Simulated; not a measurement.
# Angle-resolved view of bilayer T-SnO2, part 2 of 2

How far below the vacuum do the levels of bilayer T-SnO2 lie, and where along the normal do they sit?

DFT, PBEsol, plane-wave PAW, default files, scalar-relativistic (the session's first sound run).

So far, ionisation potential, upper face (eV): step 3 (relaxing the atoms) 8.15.

## (4) Bands by layer (continued)

Regions along c: top from 12.6 to 18.3 Å, middle from 9.2 to 12.6 Å.

States with weight above 0.08 nearest the zero at K of the zone, within the window kept, -6.7 to 4.8 eV (levels that the program groups as degenerate share a row):

```tsv
E (eV)	weight, total	weight, top	weight, middle
-6.73	2.00	0.58	0.84
-4.06	1.00	0.17	0.67
-3.82	2.00	0.74	0.51
-3.62	1.00	0.20	0.59
-2.74	2.00	0.56	0.87
-0.39	1.00	0.38	0.24
-0.33	2.00	0.39	1.22
-0.13	1.00	0.35	0.30
```

States with weight above 0.08 nearest the zero at Γ of the zone, within the window kept, -6.7 to 4.8 eV (levels that the program groups as degenerate share a row):

```tsv
E (eV)	weight, total	weight, top	weight, middle
-3.85	1.00	0.26	0.47
-3.50	1.00	0.31	0.38
-1.55	2.00	0.30	1.40
-1.37	2.00	0.51	0.97
-1.36	1.00	0.28	0.44
-1.01	2.00	0.77	0.46
-0.94	2.00	0.56	0.88
-0.31	1.00	0.32	0.36
2.11	1.00	0.33	0.35
3.21	1.00	0.27	0.46
```

States with weight above 0.08 nearest the zero at M of the zone, within the window kept, -6.7 to 4.8 eV (levels that the program groups as degenerate share a row):

```tsv
E (eV)	weight, total	weight, top	weight, middle
-4.60	1.00	0.27	0.46
-4.25	1.00	0.30	0.40
-3.35	1.00	0.25	0.50
-3.15	1.00	0.29	0.42
-1.57	1.00	0.28	0.43
-1.06	1.00	0.22	0.56
-0.68	1.00	0.29	0.42
-0.62	1.00	0.35	0.30
-0.43	1.00	0.26	0.49
-0.04	1.00	0.29	0.42
```

The largest force component on a free atom is 0.068 eV/Å. The relaxation held a dispersion term that this run leaves out, so the two needn't agree; the term doesn't enter the levels.

## (5) With spin–orbit coupling

This step: DFT, PBEsol, plane-wave PAW, default files, with spin-orbit coupling.

Spin–orbit coupling splits and shifts levels of heavy atoms, so the bands are solved again with spinors.

Contents of input.yaml:

```yaml
crystal:
  lattice:
    - [3.2341861503, 0.0, 0.0]
    - [-1.6170930752, 2.8008873667, 0.0]
    - [0.0, 0.0, 21.8313392589]
  atoms:
    - { symbol: O, position: [0.6666666667, 0.3333333333, 0.6393103293] }
    - { symbol: Sn, position: [0.0, 1.0, 0.5941898552] }
    - { symbol: O, position: [0.3333333333, 0.6666666667, 0.5498452926] }
    - { symbol: O, position: [0.0, 0.0, 0.4501547074] }
    - { symbol: Sn, position: [0.3333333333, 0.6666666667, 0.4058101448] }
    - { symbol: O, position: [0.6666666667, 0.3333333333, 0.3606896707] }
kpoints:
  mp_grid: { grid: [12, 12, 1] }
  band_path:
    path:
      - [0.3333333333333, 0.3333333333333, 0.0]
      - [0.0, 0.0, 0.0]
      - [0.5, 0.0, 0.0]
      - [0.3333333333333, 0.3333333333333, 0.0]
    npoints: 20
scf:
  occupations: { method: fermi_dirac, width: 0.02 }
  n_extra_bands: 16
hamiltonian:
  xc: pbesol
  pseudopotentials: { kind: paw_fr }
output:
  forces: true
  write_potential: true
  volumetric_format: []
  fatbands: true
magnetization:
  noncollinear: true
  spin_orbit: true
```

Launch:

```sh
> dft run input.yaml --threads 2 --pin off --max-ram 4096MiB --backend cpu --events-out ev --progress --plain --runs-dir out
```

Elapsed: 4.5 min, on 2 threads of AMD EPYC 7R43, shared host; peak memory 1.2 GiB.

Numbers from this step:

```yaml
free_energy: -14146.1573 eV
fermi_energy: -0.8313 eV
gap_on_the_k_mesh: 2.115 eV
gap_on_the_path: 2.115 eV
least_direct_gap_on_the_path: 2.426 eV
valence_top_on_path: 0 eV
upper_vacuum_level_less_the_lowest_empty_level_kohn_sham_affinity: 6.040 eV
```

The electronic bands at the labelled points (eV, zero at the valence-band maximum; v1 is the highest filled band, c1 the lowest empty one):

```tsv
point	v4	v3	v2	v1	c1	c2
K	-0.32	-0.32	-0.13	-0.13	6.16	6.16
halfway	-0.36	-0.36	0.00	0.00	4.79	4.79
Γ	-0.93	-0.93	-0.31	-0.31	2.12	2.12
halfway	-0.45	-0.45	-0.06	-0.06	4.34	4.34
M	-0.43	-0.43	-0.04	-0.04	5.11	5.11
halfway	-0.24	-0.24	-0.03	-0.03	5.65	5.65
K	-0.32	-0.32	-0.13	-0.13	6.16	6.16
```

Side by side:

```tsv
quantity	this run	base run	difference
ionisation potential, upper face (eV)	8.1554	8.1551	3.0e-4
upper vacuum level less the lowest empty level (Kohn–Sham affinity) (eV)	6.0404	6.0446	-0.00420
gap on the k-mesh (eV)	2.1150	2.1106	0.00442
```

On this path the gap is indirect, 2.12 eV, with the valence top between K and Γ and the conduction bottom at Γ. The least direct gap is 2.43 eV.

## (6) Spin texture

Spinor states on a small grid round the zone centre. With an inversion centre and no moments every level is a pair of opposite spins, so no net spin is expected.

input.yaml: that of step 5 with these lines changed.

```diff
@@ -16,7 +16,12 @@
     path:
-      - [0.3333333333333, 0.3333333333333, 0.0]
-      - [0.0, 0.0, 0.0]
-      - [0.5, 0.0, 0.0]
-      - [0.3333333333333, 0.3333333333333, 0.0]
-    npoints: 20
+      - [-0.2058947, -0.0753627, 0.0]
+      - [-0.154421, -0.1010995, 0.0]
+      - [-0.1029473, -0.1268364, 0.0]
+      - [-0.0514737, -0.1525732, 0.0]
+      - [0.0, -0.17831, 0.0]
+      - [0.0514737, -0.2040469, 0.0]
+      # [... 73 more points ...]
+      - [0.154421, 0.1010995, 0.0]
+      - [0.2058947, 0.0753627, 0.0]
+    npoints: 1
 scf:
```

Run time: 5.8 min. Hardware: 2 threads; peak memory 1.4 GiB; 12 min of CPU time.

The spin that the program lists for each member of a degenerate pair is arbitrary, and the pair's sum vanishes, so no texture is drawn.

## (7) What came out

| Quantity | Value |
| --- | --- |
| ionisation potential | 8.16 eV |
| electron affinity (Kohn–Sham) | 6.04 eV |

In words: The valence top of bilayer T-SnO2 lies 8.16 eV below the vacuum and the lowest empty level 6.04 eV without spin–orbit coupling (8.16 and 6.04 eV with it). The gap on the path is indirect, from a point between K and Γ to Γ; with spin–orbit coupling it is indirect, from a point between K and Γ to Γ, 2.12 eV. The scalar-relativistic gap is 0.24 eV wider than in the crystal as given, the usual direction, since the bands that disperse along the stacking narrow in few sheets; relaxation of the sheet may add to it. At 1486.7 eV the valence spectrum has its highest listed peaks within 13 eV at 0.6 eV (mixed, O 2p leading), 4.0 eV (mixed, Sn 5p leading) and 6.3 eV (Sn 5s), and the deeper Sn 4d line at 19.7 eV is higher still (without the spin–orbit splitting that a measurement shows). The shell named is the one with most of the intensity, cross sections included, not always the one with most states there. With spin-orbit coupling on, the ionisation potential stays within 0.02 eV. The structure comes from a computed Materials Project entry, not from a measurement. The in-plane lattice is the parent's, not this functional's own, and band edges are sensitive to such strain. Semilocal functionals put filled localised shells such as Sn 4d too near the top of the filled states. The affinity uses the Kohn–Sham gap, which is too small, so the true affinity is lower and the true ionisation potential usually higher.

[Logs are printed without paths, hosts, clocks, repeated set-up lines and the standing remarks that a program may print on its own settings, such as how far it seeks lower states.]

[Hosts, paths, dates, database ids (printed as entryN), source tags and the programs' standing remarks are cut or masked in the printed files.]

[Maps of the electrostatic potential energy from the program leave out the sawtooth potential of an applied field or a dipole correction, so their vacuum need not be flat; work functions include it.]
